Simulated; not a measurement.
# Charge state +2 of Al_H in AlH3 (R-3c)

Aim: the structure, spin and electronic states of Al_H in AlH3 (R-3c) with charge +2. The model is a cell of 64 host atoms with 1 H taken out and 1 Al put in.

Main program and level: unnamed code; plane-wave PAW DFT, r2SCAN; relaxation and single points of a defect supercell at fixed charge in a uniform background.

### 1. Starting point

The cell holds 64 atoms: 17 Al and 47 H. Cell: a = 9.364 Å, b = 9.364 Å, c = 9.364 Å, α = 56.5°, β = 56.5°, γ = 56.5°. It derives from AlH3 (space group R-3c). Nearest the centre at fractional (0.375, 0.561, 0.689): Al28 at 0.00 Å, Al25 at 1.71 Å, Al58 at 1.71 Å, H31 at 2.41 Å, H23 at 2.41 Å, H29 at 2.41 Å, H13 at 2.41 Å, H32 at 2.42 Å. The cell carries charge +2.

Structure file:

```xyz
64
Lattice="4.4328 2.5593 7.8409 -4.4328 2.5593 7.8409 0.0000 -5.1186 7.8409" Properties=species:S:1:pos:R:3 pbc="T T T"
Al    0.0000    0.0000    5.8806
Al    0.0000    0.0000    0.0000
H    -0.8260    1.1286    4.9005
H     1.3904    0.1510    4.9005
H     0.5644    1.2796    6.8608
H    -1.3904   -0.1510    6.8608
H     0.8260   -1.1286    6.8608
H    -0.5644   -1.2796    4.9005
Al    0.0000   -2.5593    9.8011
Al    0.0000   -2.5593    3.9204
H    -0.8260   -1.4307    8.8210
H     1.3904   -2.4083    8.8210
H     0.5644   -1.2796   10.7812
H    -1.3904   -2.7103   10.7812
H     0.8260   -3.6879   10.7812
H    -0.5644   -3.8389    8.8210
Al   -2.2164    1.2796    9.8011
Al   -2.2164    1.2796    3.9204
H    -3.0424    2.4083    8.8210
H    -0.8260    1.4307    8.8210
H    -1.6520    2.5593   10.7812
H    -3.6068    1.1286   10.7812
H    -1.3904    0.1510   10.7812
H    -2.7808    0.0000    8.8210
Al   -2.2164   -1.2796   13.7215
Al   -2.2164   -1.2796    7.8409
H    -3.0424   -0.1510   12.7414
Al   -0.8260   -1.1286   12.7414
H    -1.6520    0.0000   14.7016
H    -3.6068   -1.4307   14.7016
H    -1.3904   -2.4083   14.7016
H    -2.7808   -2.5593   12.7414
Al    2.2164    1.2796    9.8011
Al    2.2164    1.2796    3.9204
H     1.3904    2.4083    8.8210
H     3.6068    1.4307    8.8210
H     2.7808    2.5593   10.7812
H     0.8260    1.1286   10.7812
H     3.0424    0.1510   10.7812
H     1.6520    0.0000    8.8210
Al    2.2164   -1.2796   13.7215
Al    2.2164   -1.2796    7.8409
H     1.3904   -0.1510   12.7414
H     3.6068   -1.1286   12.7414
H     2.7808    0.0000   14.7016
H     0.8260   -1.4307   14.7016
H     3.0424   -2.4083   14.7016
H     1.6520   -2.5593   12.7414
Al    0.0000    2.5593   13.7215
Al    0.0000    2.5593    7.8409
H    -0.8260    3.6879   12.7414
H     1.3904    2.7103   12.7414
H     0.5644    3.8389   14.7016
H    -1.3904    2.4083   14.7016
H     0.8260    1.4307   14.7016
H    -0.5644    1.2796   12.7414
Al    0.0000    0.0000   17.6419
Al    0.0000    0.0000   11.7613
H    -0.8260    1.1286   16.6618
H     1.3904    0.1510   16.6618
H     0.5644    1.2796   18.6220
H    -1.3904   -0.1510   18.6220
H     0.8260   -1.1286   18.6220
H    -0.5644   -1.2796   16.6618
```

Known beforehand: the electronic dielectric constant, (4.62, 4.62, 4.82), and the static one, (11.29, 11.29, 13.67), computed on the host (DFPT, PBEsol, on the r2SCAN cell), and a cell off the functional's own equilibrium shifts the ionic part.

The cell's shortest repeat is 8.9 Å.

### 2. Geometry, r2SCAN

Random displacements of about 0.05 Å break the site symmetry at the start, so that the relaxation can reach a distorted minimum if there is one. Forces are taken at the zone centre alone. The cell holds 2 electrons fewer than the neutral one, with a uniform background that keeps it neutral on the whole.

The input, qp2.relax/input.yaml:

```yaml
crystal:
  lattice:
    - [2.21641367, 1.27964705, 3.92043063]
    - [-2.21641367, 1.27964705, 3.92043063]
    - [0.0, -2.55929405, 3.92043065]
  atoms:
    - { symbol: Al, position: [0.5, 0.5, 0.5] }
    - { symbol: Al, position: [0.0, 0.0, 0.0] }
    - { symbol: H, position: [0.37732822, 0.75, 0.12267178] }
    - { symbol: H, position: [0.75, 0.12267178, 0.37732822] }
    - { symbol: H, position: [0.87732822, 0.62267178, 0.25] }
    - { symbol: H, position: [0.25, 0.87732822, 0.62267178] }
    - { symbol: H, position: [0.62267178, 0.25, 0.87732822] }
    - { symbol: H, position: [0.12267178, 0.37732822, 0.75] }
  supercell: [2, 2, 2]
  defects: [{ substitution: { at: 27, symbol: Al } }]
total_charge: 2
basis:
  ecutwfc: 500
  xc_grid: 2
hamiltonian:
  xc: r2scan
kpoints:
  mp_grid: { grid: [1, 1, 1] }
scf:
  occupations: { method: fixed }
  max_iter: 100
output:
  forces: true
  charged_corrections:
    epsilon: [4.62, 4.62, 4.82]
    static_epsilon: [11.29, 11.29, 13.67]
relax:
  f_tol: 0.02
  max_steps: 80
  random_displacement: { amplitude: 0.05, seed: 7290 }
checkpoint:
  write: "../qp2.relax.run"
  compress: false
  write_wavefunctions: true
  write_every: 100000
```

The run is started by

```
dft run input.yaml --threads 2 --pin off --max-ram 3768MiB --backend cpu --events-out ev --progress --plain --runs-dir out
```

Numbers of over 12 decimals in the logs are rounded to 6 here.

The program printed:

```text
[... repeated set-up lines and file paths are left out, and long positions are rounded to six places ...]
Engine: dft, x86_64-unknown-linux-gnu
Pseudopotentials: kind: paw
Pseudopotential: Al, paw, valence charge 3, recommended cutoff 500 eV (meta_gga), Al.paw
Pseudopotential: H, paw, valence charge 1, recommended cutoff 500 eV (meta_gga), H.paw
Functional definition: r2SCAN
  parameter k0 = 0.174
  parameter k1 = 0.065
  parameter a1 = 4.9479
  exchange = r2scan_x(k0 = k0, k1 = k1, a1 = a1)
  correlation = r2scan_c
Crystal: 64 atoms, lattice volume = 533.723 Å³
Basis set: ecut = 500 eV, 13541 PW (Γ), exchange–correlation on 144×144×144 points (8 copies of the dense FFT grid, shifted against one another)
Bands: 112, of which v1, the nominal top of the filled ones, is band 48 counted from 1 (47 counted from 0)
Symmetry: 1 space group operations
k-points: 1
Non-local potential: Al, projectors of the file, l = 0: 2, l = 1: 2, l = 2: 1
Non-local potential: H, projectors of the file, l = 0: 2, l = 1: 1
PAW form: soft (Blöchl's): semilocal exchange-correlation on the pseudo side does not see the compensation charge
PAW frozen core: Al, regenerated for the run's functional (the file was generated under x = pbe(κ = 0.804, μ = 0.219515), c = pbe(β = 0.066725))
PAW one-centre angular grid: Al, 302 points (default); XC on 160 Gauss nodes
PAW one-centre angular grid: H, 302 points (default); XC on 160 Gauss nodes
Initial density: superposition of atomic densities (neutral atoms scaled as one to the charged cell's electrons: chi_scale 0, normalization atom), corrected by the library's trained network
Initial wavefunctions: pseudopotential atomic-orbital guess
Functional: x = r2scan, c = r2scan; τ floored in thin density (d = 2e-4 eV/Å³)
SCF iter   1: F=—  HF=-9929.289082 eV  |F-HF|=—  |Δ(HF+E_count)|=         —  Δρ=1.32e-2  dr2=2.38e0  dr2_τ=2.69e-1  ethr=1.77e-3  ⟨swp⟩=6.0  Hψ=381  notcnv=0  defer=61
preconditioner: auto → Resta (q_TF=auto, 2.050 Å⁻¹)  ε∞=2.7  [insulator: Δε(μ)=1.637 eV  Ē_g=12.224 eV  n_scr=70 (ndim 8)  ℏωp=15.7 eV  f_vac=0.000  ε∞_Penn≈2.7]
SCF iter   2: F=—  HF=-9929.086992 eV  |F-HF|=—  |Δ(HF+E_count)|=   2.02e-1  Δρ=6.70e-3  dr2=2.93e-1  dr2_τ=2.41e-3  ethr=1.77e-3  ⟨swp⟩=4.0  Hψ=173  notcnv=0  defer=62
SCF iter   3: F=—  HF=-9929.037775 eV  |F-HF|=—  |Δ(HF+E_count)|=   4.92e-2  Δρ=1.91e-3  dr2=2.13e-2  dr2_τ=2.78e-4  ethr=3.06e-4  ⟨swp⟩=3.0  Hψ=102  notcnv=0  defer=62
SCF iter   4: F=—  HF=-9929.037800 eV  |F-HF|=—  |Δ(HF+E_count)|=   2.57e-5  Δρ=3.61e-4  dr2=6.24e-4  dr2_τ=2.18e-5  ethr=2.22e-5  ⟨swp⟩=3.0  Hψ=102  notcnv=0  defer=62
SCF iter   5: F=—  HF=-9929.038218 eV  |F-HF|=—  |Δ(HF+E_count)|=   4.17e-4  Δρ=7.17e-5  dr2=4.87e-5  dr2_τ=6.44e-7  ethr=6.50e-7  ⟨swp⟩=2.0  Hψ=162  notcnv=0  defer=62
SCF iter   6: F=-9929.038214 eV  HF=-9929.038217 eV  |F-HF|=2.44e-6  |Δ(HF+E_count)|=   1.11e-6  Δρ=2.42e-5  dr2=5.65e-6  dr2_τ=6.52e-8  ethr=1.04e-8  ⟨swp⟩=5.0  Hψ=260  notcnv=0
SCF 1 converged in 6 iterations: F = -9929.038214 eV  dr2 = 5.65e-6
  greatest PAW one-centre occupation: 0.754 electrons in one spin orbital (limit 2), on the Al atom at site 27 (counted from 0), in its partial waves of l = 0
relax step   1: F+E_penalty+E_count = -9929.03821408 eV  Δ(F+E_penalty+E_count) = +0.000e0 eV  max|allowed force component| = 2.005e1 eV/Å  Δτ_max = 0.0000 Å  (6 SCF iters, dr2 threshold 1.00e-5 eV, accepted)
[... the SCF cycles and remarks between the steps are left out from here to the last step ...]
relax step   2: F+E_penalty+E_count = -9937.05368638 eV  Δ(F+E_penalty+E_count) = -8.015e0 eV  max|allowed force component| = 8.898e0 eV/Å  Δτ_max = 0.1949 Å  (5 SCF iters, dr2 threshold 1.00e-4 eV, accepted)
relax step   3: F+E_penalty+E_count = -9940.66266955 eV  Δ(F+E_penalty+E_count) = -3.609e0 eV  max|allowed force component| = 4.551e0 eV/Å  Δτ_max = 0.1948 Å  (5 SCF iters, dr2 threshold 1.00e-4 eV, accepted)
relax step   4: F+E_penalty+E_count = -9942.27674190 eV  Δ(F+E_penalty+E_count) = -1.614e0 eV  max|allowed force component| = 3.548e0 eV/Å  Δτ_max = 0.1949 Å  (5 SCF iters, dr2 threshold 1.00e-4 eV, accepted)
relax step   5: F+E_penalty+E_count = -9943.34926934 eV  Δ(F+E_penalty+E_count) = -1.073e0 eV  max|allowed force component| = 2.544e0 eV/Å  Δτ_max = 0.1950 Å  (5 SCF iters, dr2 threshold 1.00e-4 eV, accepted)
relax step   6: F+E_penalty+E_count = -9944.08230532 eV  Δ(F+E_penalty+E_count) = -7.330e-1 eV  max|allowed force component| = 1.450e0 eV/Å  Δτ_max = 0.1974 Å  (5 SCF iters, dr2 threshold 1.00e-4 eV, accepted)
relax step   7: F+E_penalty+E_count = -9944.61811549 eV  Δ(F+E_penalty+E_count) = -5.358e-1 eV  max|allowed force component| = 6.847e-1 eV/Å  Δτ_max = 0.2000 Å  (5 SCF iters, dr2 threshold 1.00e-4 eV, accepted)
relax step   8: F+E_penalty+E_count = -9944.89689980 eV  Δ(F+E_penalty+E_count) = -2.788e-1 eV  max|allowed force component| = 4.217e-1 eV/Å  Δτ_max = 0.1949 Å  (5 SCF iters, dr2 threshold 1.00e-4 eV, accepted)
relax step   9: F+E_penalty+E_count = -9945.07657556 eV  Δ(F+E_penalty+E_count) = -1.797e-1 eV  max|allowed force component| = 2.359e-1 eV/Å  Δτ_max = 0.2000 Å  (5 SCF iters, dr2 threshold 3.96e-5 eV, accepted)
relax step  10: F+E_penalty+E_count = -9945.10135968 eV  Δ(F+E_penalty+E_count) = -2.478e-2 eV  max|allowed force component| = 2.020e-1 eV/Å  Δτ_max = 0.1943 Å  (5 SCF iters, dr2 threshold 1.74e-5 eV, accepted)
relax step  11: F+E_penalty+E_count = -9945.13376176 eV  Δ(F+E_penalty+E_count) = -3.240e-2 eV  max|allowed force component| = 1.375e-1 eV/Å  Δτ_max = 0.0715 Å  (5 SCF iters, dr2 threshold 1.28e-5 eV, accepted)
relax step  12: F+E_penalty+E_count = -9945.05006455 eV  Δ(F+E_penalty+E_count) = +8.370e-2 eV  max|allowed force component| = 6.891e-1 eV/Å  Δτ_max = 0.1189 Å  (5 SCF iters, dr2 threshold 8.76e-6 eV, rejected (line search))
relax step  13: F+E_penalty+E_count = -9945.14361752 eV  Δ(F+E_penalty+E_count) = -9.856e-3 eV  max|allowed force component| = 4.067e-2 eV/Å  Δτ_max = 0.0262 Å  (6 SCF iters, accepted)
relax step  14: F+E_penalty+E_count = -9945.14455176 eV  Δ(F+E_penalty+E_count) = -9.342e-4 eV  max|allowed force component| = 2.185e-2 eV/Å  Δτ_max = 0.0125 Å  (5 SCF iters, accepted)
SCF iter   1: F=—  HF=-9945.144776 eV  |F-HF|=—  |Δ(HF+E_count)|=         —  Δρ=3.34e-4  dr2=4.49e-4  dr2_τ=2.16e-5  ethr=6.62e-6  ⟨swp⟩=4.0  Hψ=204  notcnv=0  defer=62
SCF iter   2: F=—  HF=-9945.144718 eV  |F-HF|=—  |Δ(HF+E_count)|=   5.74e-5  Δρ=1.80e-4  dr2=1.22e-4  dr2_τ=1.23e-6  ethr=4.68e-7  ⟨swp⟩=1.0  Hψ=120  notcnv=0  defer=57
SCF iter   3: F=—  HF=-9945.144717 eV  |F-HF|=—  |Δ(HF+E_count)|=   6.89e-7  Δρ=1.04e-5  dr2=5.58e-7  dr2_τ=1.10e-8  ethr=1.27e-7  ⟨swp⟩=2.0  Hψ=103  notcnv=0  defer=57
SCF iter   4: F=—  HF=-9945.144804 eV  |F-HF|=—  |Δ(HF+E_count)|=   8.62e-5  Δρ=2.75e-6  dr2=3.42e-8  dr2_τ=8.22e-10  ethr=1.04e-10  ⟨swp⟩=4.0  Hψ=259  notcnv=0
SCF iter   5: F=-9945.144804 eV  HF=-9945.144804 eV  |F-HF|=6.02e-10  |Δ(HF+E_count)|=   3.93e-8  Δρ=5.25e-7  dr2=1.52e-9  dr2_τ=3.37e-11  ethr=3.56e-11  ⟨swp⟩=1.0  Hψ=219  notcnv=0
SCF 15 converged in 5 iterations: F = -9945.144804 eV  dr2 = 1.52e-9
relax step  15: F+E_penalty+E_count = -9945.14480366 eV  Δ(F+E_penalty+E_count) = -2.519e-4 eV  max|allowed force component| = 5.201e-3 eV/Å  Δτ_max = 0.0045 Å  (5 SCF iters, accepted)
NSCF: frozen V_eff on 1 k-points
the band table was solved once a step of the walk had ended and its energy, with any forces and stress, was formed, with the checks that follow a solve (778 applications of the Hamiltonian). They found nothing against the state; [...]
iter 1 solved again at ethr=1.58e-12 eV; its pass at ethr=3.10e-3 eV (dr2=1.52e-9 eV) is discarded
SCF iter   1: F=—  HF=-9945.144804 eV  |F-HF|=—  |Δ(HF+E_count)|=         —  Δρ=5.25e-7  dr2=1.52e-9  dr2_τ=3.37e-11  ethr=1.58e-12  ⟨swp⟩=1.0  Hψ=312  notcnv=0
SCF iter   2: F=-9945.144804 eV  HF=-9945.144804 eV  |F-HF|=4.27e-10  |Δ(HF+E_count)|=  6.53e-10  Δρ=2.96e-7  dr2=3.54e-10  dr2_τ=9.14e-12  ethr=1.58e-12  ⟨swp⟩=2.0  Hψ=164  notcnv=0
SCF 16 converged in 2 iterations: F = -9945.144804 eV  dr2 = 3.54e-10
NSCF: frozen V_eff on 1 k-points
the band table was solved once a step of the walk had ended and its energy, with any forces and stress, was formed, with the checks that follow a solve (450 applications of the Hamiltonian). They found nothing against the state; [...]
SCF converged after 2 iterations
Free energy (F): -9945.144804 eV
Harris-Foulkes:  -9945.144804 eV  (|F-HF|=4.27e-10)
Internal energy: -9945.144804 eV  (E = F + TS)
E sigma→0 (E₀):  -9945.144804 eV
Fermi energy:    2.292478 eV
--- Per-component energies (eV) ---
  E_band       = -196.993318
  E_kinetic    = 1067.636027
  E_local      = -698.054304  (includes V_loc(G=0)·N_el)
  E_nonlocal   = 219.293573
  E_hartree    = 188.506647
  E_xc         = -1051.226482
  E_vxc        = -1119.391428  (∫ρ·V_xc dr)
  E_paw        = -8066.018494  (= ΣΔE_a)
  E_vpaw       = -89.091116  (= ΣTr[D̂ρ^β])
  E_aug_tail   = -0.022710  (compensation charges beyond the density's cutoff)
  E_vtau       = 45.623330  (kinetic-family band-sum trace: ∫τ·v_τ [+ j·A + Jᵃ·Aᵃ] dr)
  E_ewald      = -1604.237224
  E_core_change = -1.021837  (= ΣΔE_core)
  E_smearing   = -0.000000  (= −TS)
  E_closure    = 0.000000  (closes the sum)
  E_deformation_potential = 21.322750  (in the stress; not in F)
  Σ components = -9945.144804   (vs F -9945.144804, Δ=0.00e0)
--- Forces (eV/Å), atoms counted from 1 ---
  atom   1  Al     0.00006399     0.00191925     0.00221006
  atom   2  Al    -0.00338475     0.00036692    -0.00047051
  [... 10 atoms left out ...]
  atom  13  H     -0.00055183     0.00026430     0.00098491
  [... 9 atoms left out ...]
  atom  23  H      0.00121344     0.00089084    -0.00019505
  [... 1 atom left out ...]
  atom  25  Al    -0.00206529     0.00014806    -0.00285061
  [... 1 atom left out ...]
  atom  27  H      0.00022823     0.00069502     0.00018578
  atom  28  Al     0.00217142    -0.00326512     0.00519370
  atom  29  H      0.00019561     0.00063008    -0.00029727
  [... 1 atom left out ...]
  atom  31  H      0.00408934    -0.00099781    -0.00156414
  atom  32  H      0.00099163    -0.00157533    -0.00150159
  [... 10 atoms left out ...]
  atom  43  H      0.00116518     0.00155194    -0.00089471
  [... 14 atoms left out ...]
  atom  58  Al    -0.00162087     0.00172231    -0.00141416
  [... 6 atoms left out ...]
  max |Σ_I F_I| component: 4.00e-4 eV/Å
--- Charged-cell corrections in eV (Makov–Payne, q = +2.000 e, ε = [11.290, 11.290, 13.670]) ---
  F (periodic)     = -9945.144804  (uncorrected; the corrections below are reported, never added to it)
  E_corr1          = +0.852150  (monopole, q²α_M/2ε̄L, of the cell on which ε is isotropic)
  F Makov-Payne    = -9944.292654  (F + E_corr1; no measured alignment; for a localised charge, not one spread in a band: unchecked)
  no potential alignment in this run, which stands beside a crystal: run the host's input off dft write-host-input, and read the two finished runs by dft place-levels (neither reads a slab, a wire or a sheet, whose cell leaves a vacuum)
--- Band table (eV) ---
  k-point 0: bands = ["-7.9994", "-6.4034", "-5.6755", "-5.5677", [... 104 left out ...] "12.9291", "13.4356", "13.4679", "13.5649"]
--- Relaxed structure (15 steps of the walk, 14 accepted, 0 SCFs on fresh bases) ---
  F+E_penalty+E_count = -9945.14480366 eV   max|allowed force component| = 5.201e-3 eV/Å
  atoms:
    - { symbol: Al, position: [0.245490, 0.240029, 0.267008] }
    - { symbol: Al, position: [0.001863, -0.001178, 0.000829] }
    [... 10 atoms left out ...]
    - { symbol: H, position: [0.445916, 0.303749, 0.625072] }
    [... 9 atoms left out ...]
    - { symbol: H, position: [0.298567, 0.631472, 0.451818] }
    [... 1 atom left out ...]
    - { symbol: Al, position: [0.243597, 0.769281, 0.725495] }
    [... 1 atom left out ...]
    - { symbol: H, position: [0.199624, 0.882605, 0.532900] }
    - { symbol: Al, position: [0.402647, 0.422153, 0.872111] }
    - { symbol: H, position: [0.443464, 0.805536, 0.620776] }
    [... 1 atom left out ...]
    - { symbol: H, position: [0.316035, 0.612152, 0.942949] }
    - { symbol: H, position: [0.057666, 0.695615, 0.869180] }
    [... 10 atoms left out ...]
    - { symbol: H, position: [0.695547, 0.369666, 0.561115] }
    [... 14 atoms left out ...]
    - { symbol: Al, position: [0.493158, 0.502992, 0.506613] }
    [... 6 atoms left out ...]
```

The job ended after 2.6 min (2 threads of Intel Xeon Platinum 8259CL at 2.50GHz (Skylake/Cascade Lake), shared host; peak memory 0.85 GiB).

The steps of the relaxation:

| step | energy less that of the first step (eV) | largest force component (eV/Å) |
| --- | --- | --- |
| 1 | 0.0000 | 20.0538 |
| 2 | -8.0155 | 8.8980 |
| 3 | -11.6245 | 4.5510 |
| 4 | -13.2385 | 3.5475 |
| 5 | -14.3111 | 2.5441 |
| 6 | -15.0441 | 1.4504 |
| 7 | -15.5799 | 0.6847 |
| 8 | -15.8587 | 0.4217 |
| 9 | -16.0384 | 0.2359 |
| 10 | -16.0631 | 0.2020 |
| 11 | -16.0955 | 0.1375 |
| 12 | -16.0119 | 0.6891 |
| 13 | -16.1054 | 0.0407 |
| 14 | -16.1063 | 0.0218 |
| 15 | -16.1066 | 0.0052 |

Relaxation step 12 was tried and not accepted.

The atoms that moved most (Å, from the sites as typed, ahead of the random displacement, the mean shift of all atoms taken out):

| atom | dx | dy | dz | length |
| --- | --- | --- | --- | --- |
| Al28 | 0.737 | -1.222 | 0.563 | 1.534 |
| Al50 | -0.045 | -0.014 | 0.259 | 0.264 |
| Al41 | 0.181 | 0.150 | 0.017 | 0.236 |
| Al25 | -0.116 | 0.161 | -0.092 | 0.219 |
| H27 | 0.012 | 0.196 | -0.078 | 0.211 |
| H5 | -0.017 | 0.147 | -0.142 | 0.205 |
| H45 | 0.135 | 0.087 | 0.037 | 0.165 |
| Al18 | -0.135 | 0.031 | -0.090 | 0.165 |

The largest force component ends at 0.0052 eV/Å, within the tolerance of 0.02 eV/Å. The energy fell by 16.11 eV, counted from the randomly displaced start.

Neighbours of Al28 at the end:

| atom | distance (Å) |
| --- | --- |
| H48 | 1.754 |
| H3 | 1.758 |
| H46 | 1.808 |
| H31 | 1.838 |
| H5 | 1.944 |
| Al25 | 2.580 |
| Al50 | 2.646 |
| H43 | 2.743 |
| Al58 | 2.766 |

(Continued in part 2 of 2.)

[Logs are printed without paths, hosts, clocks, repeated set-up lines and the standing remarks that a program may print on its own settings, such as how far it seeks lower states.]

[Hosts, paths, dates, database ids (printed as entryN), source tags and the programs' standing remarks are cut or masked in the printed files.]

[A defect's name tells the site on which it was built; relaxed atoms can leave that site.]

[For some hosts the program warned that the k-mesh of the response run may be too coarse for force constants and the static dielectric constant; such warnings are not shown here.]
